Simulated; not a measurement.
# TaC (Fm-3m) under biaxial strain in the (111) plane, part 3 of 3

Aim: how do the optical modes of TaC (Fm-3m) shift and split under this strain?

DFT PBEsol, scalar-relativistic, plane waves, PAW; PAW set soft_1.

So far, highest optical mode at the zone centre (no LO-TO term) (cm⁻¹): step 4 (modes at rest) 565; step 6 (strain 4 %) 519.

The database entry behind the starting cell differs from later determinations by our own check (0.1 to 0.3 % short, probably kX units), so it need not match the best structure at ambient conditions.

**8. Modes of this member: biaxial strain of -4 % in the (111) plane**

The zone-centre modes follow for biaxial strain of -4 % in the (111) plane.

Input file input.yaml:

```yaml
crystal:
  lattice:
    - [0.1048077698, 2.2357787249, 2.2357787249]
    - [2.2357787249, 0.1048077698, 2.2357787249]
    - [2.2357787249, 2.2357787249, 0.1048077698]
  atoms:
    - { symbol: C, position: [0.5, 0.5, 0.5] }
    - { symbol: Ta, position: [0.0, 0.0, 0.0] }
kpoints:
  mp_grid: { grid: [16, 16, 16] }
hamiltonian:
  xc: pbesol
  pseudopotentials: { kind: paw, paw: { folder: soft_1 }, xc_functional: pbe }
scf:
  occupations: { method: methfessel_paxton, width: 0.2 }
output:
  eigenvalues: true
phonons:
  method: dfpt
```

Run with:

```sh
$ dft run input.yaml --threads 4 --pin off --max-ram 10240MiB --backend cpu --events-out ev --progress --plain --runs-dir out
```

Numbers of over 12 decimals in the logs are rounded to 6 here.

Output:

```text
[...]
Crystal: 2 atoms, lattice volume = 20.781 Å³
Basis set: ecut = 420 eV, 399 PW (Γ), exchange–correlation on 48×48×48 points (8 copies of the dense FFT grid, shifted against one another)
Bands: 13, of which v1, the nominal top of the filled ones, is band 9 counted from 1 (8 counted from 0)
Symmetry: 12 space group operations
k-points: 1098 of 4096 (irreducible under 2 space group operations, time reversal used)
[...]
k-point 2: bands = [... 5 lower, 18.0660, 18.1886, 18.8422, 19.8689, 20.5646, 21.4931, 24.2448, 24.3372, ... 4 higher]
  k-point 1097: bands = [... 5 lower, 11.8631, 15.8180, 15.8180, 23.7530, 23.7530, 24.7082, 27.1120, 31.3157, ... 4 higher]
[...]
ASR residual: 7.673e-5 → 0.000e0 eV/Å²; symmetrization residual: 4.505e-7 eV/Å²
  ASR residual per site (eV/Å²): 7.67e-5 1.86e-5
  Γ frequencies (cm⁻¹): 0.00 0.00 0.00 607.91 618.97 618.97
[...]
[key lines of the parts left out:]
SCF converged after 8 iterations
Free energy (F): -10055.304034 eV
Fermi energy:    21.076772 eV
```

The job ended after 26 s (4 threads of Arm Neoverse V1, shared host; peak memory 1.1 GiB; 97 s of CPU time).

This step gave:

* sum-rule residual before enforcement: 7.67e-5 eV/Å²
* highest optical mode at the zone centre (no LO-TO term): 619.0 cm⁻¹
* lowest optical zone-centre mode: 607.9 cm⁻¹

Patterns of degenerate modes are one choice out of their space. Modes at Γ, with each element's share of the kinetic energy:

```
mode  frequency (cm⁻¹)  symmetry  C %  Ta %
   1               0.0  acoustic    6    94
   2               0.0  acoustic    6    94
   3               0.0  acoustic    6    94
   4             607.9       A2u   94     6
   5             619.0        Eu   94     6
   6             619.0        Eu   94     6
```

The lowest optical mode is real, 608 cm⁻¹, and the highest lies at 619.0 cm⁻¹.

Between step 4 and this run (strain -4 %) the value for the highest optical mode at the zone centre (no LO-TO term) moves from 565 cm⁻¹ to 619 cm⁻¹ (+10 %).

**9. All members side by side**

The members are set side by side, also those not shown above.

Stress is positive in compression; energies are extrapolated to zero smearing, and E0 is that at rest; the edges not held and the atoms are relaxed in each cell; all runs use 16×16×16 k points and Methfessel-Paxton smearing of 0.2 eV. State of the crystal along the series:

```
strain (%)  in-plane stress (GPa)  free strain along [111] (%)  E - E0 (meV/atom)
        -4                  30.08                        3.082              79.73
        -3                  22.15                        2.225               44.3
        -2                  14.44                        1.433              19.39
        -1                  7.007                       0.7012              4.751
         0                1.04e-4                            0                  0
         1                 -6.483                       -0.695              4.484
         2                 -12.47                       -1.387              17.58
         3                 -17.94                       -2.086              38.66
         4                 -22.92                       -2.796              67.01
```

Optical modes are counted from below at rest and tracked from member to member by their patterns, and modes that stay within 0.3 cm⁻¹ of each other stand once; labels, where given, are those at rest; the edges not held and the atoms are relaxed in each cell; all runs use 16×16×16 k points and Methfessel-Paxton smearing of 0.2 eV. Optical modes along the series:

```
strain (%)  optical mode 1 T1u, doublet (cm⁻¹)  optical mode 2 T1u, singlet (cm⁻¹)
        -4                                 619                               607.9
        -3                               607.9                               596.9
        -2                               594.9                               586.2
        -1                               580.5                               575.7
         0                               564.9                               564.9
         1                               548.6                               553.7
         2                               531.6                               542.3
         3                               514.4                               530.9
         4                               496.9                               519.4
```

Value and slope at zero strain of a cubic (a lower polynomial where under five rows exist) through the rows within 2 % of rest. Slopes at rest:

| mode | frequency (cm⁻¹) | shift per percent of strain (cm⁻¹) | shift per GPa of compressive stress (cm⁻¹) |
| --- | --- | --- | --- |
| optical mode 1 T1u, doublet | 564.9 | -15.99 | 2.37 |
| optical mode 2 T1u, singlet | 564.9 | -10.97 | 1.62 |

**10. What came out**

```yaml
members: 9
highest_optical_mode_at_the_zone_centre_no_lo_to_term_at_rest: 564.9 cm⁻¹
biaxial_modulus_in_the_111_plane: 675 GPa
optical_mode_1_t1u_doublet_shift_per_percent: -15.99 cm⁻¹
optical_mode_2_t1u_singlet_shift_per_percent: -10.97 cm⁻¹
```

What this shows: The stress changes by 6.75 GPa for each percent, a biaxial modulus of 675 GPa in the (111) plane. For each percent the free edge responds with -0.70 %. The strain lowers the symmetry: the level at 564.9 cm⁻¹ splits, into 619.0 and 607.9 cm⁻¹ at -4 %. The fastest shift in the table of slopes is -16.0 cm⁻¹ for each percent (optical mode 1 T1u, doublet), or 2.4 cm⁻¹ for each GPa of compressive stress. For small strain, the measured shift of a line that Raman or infrared light can see, divided by its slope, estimates the stress, if the state of stress is of this kind. These are harmonic frequencies at zero temperature: anharmonic shifts, linewidths and thermal expansion are left out. Spin-orbit coupling is left out, which can matter for the heavy elements here. With no gap, or one that is small against the smearing, the frequencies hang on the k mesh and the smearing, most of all near Kohn anomalies. The runs are without spin polarisation, although the cell has an odd electron count. The PAW files were made for PBE; the program adapts parts of them to the functional of the run, but their partial waves stay those of PBE, an approximation that was not tested in this session. Only the zone centre was solved, so an instability at another wavevector cannot show here.

[Logs are printed without paths, hosts, clocks, repeated set-up lines and the standing remarks that a program may print on its own settings, such as how far it seeks lower states.]

[Hosts, paths, dates, database ids (printed as entryN), source tags and the programs' standing remarks are cut or masked in the printed files.]
